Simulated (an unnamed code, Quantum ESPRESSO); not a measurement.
# CdTe (F-43m): faulty phonon inputs

Wanted: the program's answer to mistakes in the inputs for CdTe (F-43m).

Program: Quantum ESPRESSO 7.5. Level of theory: DFT PBE, scalar-relativistic, plane waves, SG15 norm-conserving pseudopotentials. Results are calculated unless marked as measured.

The database entry behind the starting cell differs from later determinations by our own check (an axis about 1.1 % short against later determinations), so it need not match the best structure at ambient conditions.

## (1) Set-up

Symmetry: F-43m, No. 216, cubic system. The conventional cell has a = 6.624 Å, b = 6.624 Å, c = 6.624 Å, α = 90.00°, β = 90.00°, γ = 90.00°. Nearest to Cd lie 4 Te at 2.87 Å. Nearest to Te lie 4 Cd at 2.87 Å. Farther neighbours and most contacts between anions are not listed.

As a file:

```cif
data_structure
_symmetry_space_group_name_H-M 'P 1'
_symmetry_Int_Tables_number 1
_cell_length_a 4.6840
_cell_length_b 4.6840
_cell_length_c 4.6840
_cell_angle_alpha 60.000
_cell_angle_beta 60.000
_cell_angle_gamma 60.000
_cell_volume 72.67
loop_
_atom_site_label
_atom_site_type_symbol
_atom_site_fract_x
_atom_site_fract_y
_atom_site_fract_z
_atom_site_occupancy
Cd1 Cd 0.00000 0.00000 0.00000 1
Te2 Te 0.25000 0.25000 0.25000 1
```

## (2) Self-consistent run for the response

Perturbation theory inherits every error of the wavefunctions, so the threshold is set near the limit of the arithmetic. With a gap, occupations are fixed, which also allows the response to an electric field.

Contents of scf.in:

```
&control
   calculation = 'scf'
   prefix = 'x'
   outdir = './tmp'
   pseudo_dir = './pseudo'
   tprnfor = .true.
   tstress = .true.
/
&system
   ibrav = 0
   nat = 2
   ntyp = 2
   ecutwfc = 60.0
   occupations = 'fixed'
   nbnd = 20
/
&electrons
   conv_thr = 1.0d-12
   mixing_beta = 0.7
   electron_maxstep = 100
/
ATOMIC_SPECIES
 Cd    112.4140  Cd.upf
 Te    127.6000  Te.upf
CELL_PARAMETERS angstrom
    -3.312067354    0.000000000    3.312067354
     0.000000000    3.312067354    3.312067354
    -3.312067354    3.312067354    0.000000000
ATOMIC_POSITIONS crystal
 Cd     0.000000000   0.000000000   0.000000000
 Te     0.250000000   0.250000000   0.250000000
K_POINTS automatic
 6 6 6 0 0 0
```

Run with:

```console
OMP_NUM_THREADS=1 mpirun -n 4 pw.x -nk 4 -in scf.in > scf.out
```

The log of the run:

```text
[banners, grids, parts of the stress and lines that vanish by symmetry left out]
Program PWSCF v.7.5
     Message from routine setup:
     using ibrav=0 with symmetry is DISCOURAGED, use correct ibrav instead
[...]
kinetic-energy cutoff     =      60.0000  Ry
     charge density cutoff     =     240.0000  Ry
     scf convergence threshold =      1.0E-12
[...]
Exchange-correlation= PBE
                           (   1   4   3   4   0   0   0)
[...]
24 Sym. Ops. (no inversion) found
[...]
number of k points=    16
[...]
End of self-consistent calculation
[...]
highest occupied, lowest unoccupied level (ev):     7.5781    8.1520
!    total energy              =    -485.71955498 Ry
[...]
convergence has been achieved in  12 iterations
[...]
atom    1 type  1   force =     0.00000000    0.00000000    0.00000000
     atom    2 type  2   force =     0.00000000    0.00000000    0.00000000
     Total force =     0.000000     Total SCF correction =     0.000000
[...]
total   stress  (Ry/bohr**3)                   (kbar)     P=        0.20
[...]
XML data file, charge density, pseudopotentials, collected wavefunctions

   JOB DONE.
```

The job ended after 7.7 s (4 MPI ranks of Arm Neoverse V2, shared host; 30 s of CPU time).

This step gave:

```
volume per atom   : 36.33 Å³
pressure          : 0.02 GPa
gap on the k-mesh : 0.5739 eV
```

The cell stands at 0.02 GPa, close enough for phonons.

## (3) Zone-centre response

At q = 0 one unit cell holds all displacements; symmetry groups them into irreducible representations that are solved one by one. The response to a field gives ε∞ and the Born charges, which polar modes need.

Contents of ph.in:

```
phonons
&inputph
   prefix = 'x'
   outdir = './tmp'
   fildyn = 'g.dyn'
   tr2_ph = 1.0d-18
   epsil = .true.
/
0.000000000 0.000000000 0.000000000
```

Run with:

```console
OMP_NUM_THREADS=1 mpirun -n 4 ph.x -nk 4 -in ph.in > ph.out
```

The log of the run:

```text
[banners, grids, parts of the stress and lines that vanish by symmetry left out]
[banner, memory and clock lines left out]
Program PHONON v.7.5

     ./tmp/x.save/

     IMPORTANT: XC functional enforced from input :
     Exchange-correlation= PBE
                           (   1   4   3   4   0   0   0)
     Any further DFT definition will be discarded
     Please, verify this is what you really want

     G-vector sticks info

     Reading collected, re-writing distributed wavefunctions in ./tmp/

     Number and degeneracy of irreps per q-point
       N         xq(1)         xq(2)         xq(3)   N irreps
       1   0.000000000   0.000000000   0.000000000       2
        3   3

     Calculation of q =    0.0000000   0.0000000   0.0000000

     phonons

     bravais-lattice index     =            0
     lattice parameter (alat)  =       8.8514  a.u.
     unit-cell volume          =     490.3702 (a.u.)^3
     number of atoms/cell      =            2
     number of atomic types    =            2
     kinetic-energy cut-off    =      60.0000  Ry
     charge density cut-off    =     240.0000  Ry
     convergence threshold     =      1.0E-18
     beta                      =       0.7000
     number of iterations used =            4
     Exchange-correlation= PBE
                           (   1   4   3   4   0   0   0)

     celldm(1)=    8.85142  celldm(2)=    0.00000  celldm(3)=    0.00000
     celldm(4)=    0.00000  celldm(5)=    0.00000  celldm(6)=    0.00000

     crystal axes: (cart. coord. in units of alat)
               a(1) = ( -0.7071  0.0000  0.7071 )
               a(2) = (  0.0000  0.7071  0.7071 )
               a(3) = ( -0.7071  0.7071  0.0000 )

     reciprocal axes: (cart. coord. in units 2 pi/alat)
               b(1) = ( -0.7071 -0.7071  0.7071 )
               b(2) = (  0.7071  0.7071  0.7071 )
               b(3) = ( -0.7071  0.7071 -0.7071 )

     Atoms inside the unit cell:

     Cartesian axes

     site n.  atom      mass           positions (alat units)
        1  Cd    112.4140   tau(    1) = (    0.00000    0.00000    0.00000  )
        2  Te    127.6000   tau(    2) = (   -0.35355    0.35355    0.35355  )

     Computing dynamical matrix for
                    q = (   0.0000000   0.0000000   0.0000000 )

     25 Sym.Ops. (with q -> -q+G )

     G cutoff =  476.2967  (  30827 G-vectors)     FFT grid: ( 45, 45, 45)
     number of k points=    16
                       cart. coord. in units 2pi/alat
        k(    1) = (   0.0000000   0.0000000   0.0000000), wk =   0.0092593
        k(    2) = (  -0.1178511   0.1178511  -0.1178511), wk =   0.0740741
        k(    3) = (  -0.2357023   0.2357023  -0.2357023), wk =   0.0740741
        [... further k-points left out ...]

     PseudoPot. # 1 for Cd read from file:
     ./pseudo/Cd.upf
     Pseudo is Norm-conserving, Zval = 20.0
     Using radial grid of  602 points,  6 beta functions with:
                l(1) =   0
                l(2) =   0
                l(3) =   1
                l(4) =   1
                l(5) =   2
                l(6) =   2

     PseudoPot. # 2 for Te read from file:
     ./pseudo/Te.upf
     Pseudo is Norm-conserving, Zval = 16.0
     Using radial grid of  602 points,  6 beta functions with:
                l(1) =   0
                l(2) =   0
                l(3) =   1
                l(4) =   1
                l(5) =   2
                l(6) =   2

     Mode symmetry, T_d (-43m)  point group:

     Electric field:
     Dielectric constant
     Born effective charges as d Force / d E

     Atomic displacements:
     There are    2 irreducible representations

     Representation     1      3 modes -  To be done

     Representation     2      3 modes -  To be done

     Alpha used in Ewald sum =   2.2000

     Electric Fields Calculation

      thresh= 1.000E-02 alpha_mix =  0.700 |ddv_scf|^2 =  1.647E-07

      thresh= 4.059E-05 alpha_mix =  0.700 |ddv_scf|^2 =  2.209E-08

      thresh= 1.486E-05 alpha_mix =  0.700 |ddv_scf|^2 =  3.192E-09

      thresh= 5.650E-06 alpha_mix =  0.700 |ddv_scf|^2 =  3.104E-10

      thresh= 1.762E-06 alpha_mix =  0.700 |ddv_scf|^2 =  4.827E-12

      thresh= 2.197E-07 alpha_mix =  0.700 |ddv_scf|^2 =  1.266E-13

      thresh= 3.559E-08 alpha_mix =  0.700 |ddv_scf|^2 =  2.490E-15

      thresh= 4.990E-09 alpha_mix =  0.700 |ddv_scf|^2 =  7.767E-17

      thresh= 8.813E-10 alpha_mix =  0.700 |ddv_scf|^2 =  2.701E-18

      thresh= 1.643E-10 alpha_mix =  0.700 |ddv_scf|^2 =  4.532E-19

     End of electric fields calculation

          Dielectric constant in cartesian axis

          (      21.197386809       0.000000000       0.000000000 )
          (       0.000000000      21.197386809      -0.000000000 )
          (       0.000000000      -0.000000000      21.197386809 )

          Effective charges (d Force / dE) in cartesian axis without acoustic sum rule applied (asr)

           atom    1  Cd    Mean Z*:        2.48256
      Ex  (        2.48256       -0.00000        0.00000 )
      Ey  (       -0.00000        2.48256        0.00000 )
      Ez  (        0.00000        0.00000        2.48256 )
           atom    2  Te    Mean Z*:       -2.74775
      Ex  (       -2.74775        0.00000       -0.00000 )
      Ey  (        0.00000       -2.74775       -0.00000 )
      Ez  (        0.00000        0.00000       -2.74775 )

          Effective charges Sum: Mean:       -0.26519
             -0.26519        0.00000        0.00000
              0.00000       -0.26519        0.00000
              0.00000        0.00000       -0.26519

          Effective charges (d Force / dE) in cartesian axis with asr applied:
           atom    1  Cd    Mean Z*:        2.61516
      E*x (        2.61516       -0.00000        0.00000 )
      E*y (       -0.00000        2.61516        0.00000 )
      E*z (        0.00000        0.00000        2.61516 )
           atom    2  Te    Mean Z*:       -2.61516
      E*x (       -2.61516        0.00000       -0.00000 )
      E*y (        0.00000       -2.61516       -0.00000 )
      E*z (       -0.00000       -0.00000       -2.61516 )

     Representation #   1 modes #   1   2   3

     Self-consistent Calculation

      thresh= 1.000E-02 alpha_mix =  0.700 |ddv_scf|^2 =  2.516E-06

      thresh= 1.586E-04 alpha_mix =  0.700 |ddv_scf|^2 =  8.951E-07

      thresh= 9.461E-05 alpha_mix =  0.700 |ddv_scf|^2 =  4.051E-10

      thresh= 2.013E-06 alpha_mix =  0.700 |ddv_scf|^2 =  6.031E-11

[...]
End of self-consistent calculation

     Convergence has been achieved

     Representation #   2 modes #   4   5   6

     Self-consistent Calculation

[...]
thresh= 1.196E-04 alpha_mix =  0.700 |ddv_scf|^2 =  1.537E-09

      thresh= 3.920E-06 alpha_mix =  0.700 |ddv_scf|^2 =  1.587E-10

      thresh= 1.260E-06 alpha_mix =  0.700 |ddv_scf|^2 =  1.931E-12

      thresh= 1.389E-07 alpha_mix =  0.700 |ddv_scf|^2 =  3.228E-14

      thresh= 1.797E-08 alpha_mix =  0.700 |ddv_scf|^2 =  6.306E-16

      thresh= 2.511E-09 alpha_mix =  0.700 |ddv_scf|^2 =  2.688E-17

      thresh= 5.185E-10 alpha_mix =  0.700 |ddv_scf|^2 =  2.656E-19

     End of self-consistent calculation

     Convergence has been achieved

     Number of q in the star =    1
     List of q in the star:
          1   0.000000000   0.000000000   0.000000000

          Dielectric constant in cartesian axis

          (      21.197386809       0.000000000       0.000000000 )
          (       0.000000000      21.197386809      -0.000000000 )
          (       0.000000000      -0.000000000      21.197386809 )

          Effective charges (d Force / dE) in cartesian axis without acoustic sum rule applied (asr)

           atom    1  Cd    Mean Z*:        2.48256
      Ex  (        2.48256       -0.00000        0.00000 )
      Ey  (       -0.00000        2.48256        0.00000 )
      Ez  (        0.00000        0.00000        2.48256 )
           atom    2  Te    Mean Z*:       -2.74775
      Ex  (       -2.74775        0.00000       -0.00000 )
      Ey  (        0.00000       -2.74775       -0.00000 )
      Ez  (        0.00000        0.00000       -2.74775 )

          Effective charges Sum: Mean:       -0.26519
             -0.26519        0.00000        0.00000
              0.00000       -0.26519        0.00000
              0.00000        0.00000       -0.26519

          Effective charges (d Force / dE) in cartesian axis with asr applied:
           atom    1  Cd    Mean Z*:        2.61516
      E*x (        2.61516       -0.00000        0.00000 )
      E*y (       -0.00000        2.61516        0.00000 )
      E*z (        0.00000        0.00000        2.61516 )
           atom    2  Te    Mean Z*:       -2.61516
      E*x (       -2.61516        0.00000       -0.00000 )
      E*y (        0.00000       -2.61516       -0.00000 )
      E*z (       -0.00000       -0.00000       -2.61516 )

     Diagonalizing the dynamical matrix

     q = (    0.000000000   0.000000000   0.000000000 )

 **************************************************************************
     freq (    1) =       0.148855 [THz] =       4.965265 [cm-1]
     freq (    2) =       0.148855 [THz] =       4.965265 [cm-1]
     freq (    3) =       0.148855 [THz] =       4.965265 [cm-1]
     freq (    4) =       3.935568 [THz] =     131.276404 [cm-1]
     freq (    5) =       3.935568 [THz] =     131.276404 [cm-1]
     freq (    6) =       3.935568 [THz] =     131.276404 [cm-1]
 **************************************************************************

     Mode symmetry, T_d (-43m)  point group:

     freq (   1-   3) =          5.0  [cm-1]   --> T_2  G_15 P_4   I+R
     freq (   4-   6) =        131.3  [cm-1]   --> T_2  G_15 P_4   I+R
```

Run time: 3 min. Hardware: 4 MPI ranks; 12 min of CPU time.

This step gave:

- miss of the charge sum rule: 0.2652 e
- largest acoustic frequency at the zone centre before the sum rule: 4.97 cm⁻¹
- highest optical zone-centre mode (no LO-TO term): 131.3 cm⁻¹
- lowest optical zone-centre mode: 131.3 cm⁻¹
- mean high-frequency dielectric constant: 21.20
- largest Born charge in size (third of the trace): 2.748 e

Born charge (rows field, columns displacement), before the sum rule (e), principal values of the symmetric part by kind of site:

```csv
atom,atoms with these values,low,middle,high,mean
Cd1,1,2.48,2.48,2.48,2.48
Te2,1,-2.75,-2.75,-2.75,-2.75
```

In full for Te2:

```
-2.75  0.00  0.00
 0.00 -2.75  0.00
 0.00  0.00 -2.75
```

High-frequency dielectric tensor:

```
21.20  0.00  0.00
 0.00 21.20  0.00
 0.00  0.00 21.20
```

The acoustic modes at Γ come out as far as 5.0 cm⁻¹ from zero, where they should vanish, a small numerical error; the Born charges miss their sum rule by 0.27 e, too much: mesh or cutoff is short for the field response.

## (4) Ground state: one k-point

Edit scf.in of step 2 so:

```diff
@@ -17,5 +17,5 @@
 &electrons
-   conv_thr = 1.0d-12
+   conv_thr = 1.0d-10
    mixing_beta = 0.7
-   electron_maxstep = 100
+   electron_maxstep = 60
 /
@@ -32,2 +32,2 @@
 K_POINTS automatic
- 6 6 6 0 0 0
+ 1 1 1 0 0 0
```

Run with:

```console
OMP_NUM_THREADS=1 mpirun -n 4 pw.x -nk 1 -in scf.in > scf.out
```

The log of the run:

```text
[banners, grids, parts of the stress and lines that vanish by symmetry left out]
[banner, memory and clock lines left out]
Program PWSCF v.7.5

[...]
kinetic-energy cutoff     =      60.0000  Ry
     charge density cutoff     =     240.0000  Ry
     scf convergence threshold =      1.0E-10
[...]
Exchange-correlation= PBE
                           (   1   4   3   4   0   0   0)
[...]
24 Sym. Ops. (no inversion) found
[...]
number of k points=     1
[...]
End of self-consistent calculation
     convergence NOT achieved after  60 iterations: stopping
     Writing config to output data dir ./tmp/x.save/ :
     XML data file, charge density distributed wavefunctions


[key lines of the parts left out:]
total energy              =    -484.91047656 Ry
```

It took 2.8 s on 4 MPI ranks.

The estimated accuracy by cycle runs 6e+00, 5e+00, 7e-01, ..., 5e-01, 5e-01, 5e-01 eV.

The run stopped without converging.

The fault: one k-point.

One point can't stand for the zone of a small cell; the mesh has to be converged.

## (5) Response at one wavevector: no wavevector line

It starts from a fresh copy of the ground state of step 2.

Contents of ph.in:

```
phonons
&inputph
   prefix = 'x'
   outdir = './tmp'
   fildyn = 'b.dyn'
   tr2_ph = 1.0d-18
/
```

Run with:

```console
OMP_NUM_THREADS=1 mpirun -n 4 ph.x -nk 4 -in ph.in > ph.out
```

The log of the run:

```text
[banner, memory and clock lines left out]
Program PHONON v.7.5

 %%%%%%%%%%%%%%%%%%%%%%%%%%%%%%%%%%%%%%%%%%%%%%%%%%%%%%%%%%%%%%%%%%%%%%%%%%%%%%
     Error in routine phq_readin (1):
     reading xq
 %%%%%%%%%%%%%%%%%%%%%%%%%%%%%%%%%%%%%%%%%%%%%%%%%%%%%%%%%%%%%%%%%%%%%%%%%%%%%%

     stopping ...
[abort message of the MPI launcher left out]
[abort message of the MPI launcher left out]
```

Run time: 0.5 s. Hardware: 4 MPI ranks.

The program refused the input: “Error in routine phq_readin (1): reading xq”.

The fault: no wavevector line.

Without ldisp the wavevector has to follow the namelist.

## (6) Summary of results

```json
{"One k-point (pw.x)": "not converged", "No wavevector line (ph.x)": "refused: Error in routine phq_readin (1): reading xq"}
```

**Reading.** An error message ends the chain for no wavevector line. With one k-point the run ends without a converged result.

[Host names and launcher messages were left out of these logs when they were recorded.]

[Logs are printed without paths, hosts, clocks, repeated set-up lines and the standing remarks that a program may print on its own settings, such as how far it seeks lower states.]

[Hosts, paths, dates, database ids (printed as entryN), source tags and the programs' standing remarks are cut or masked in the printed files.]
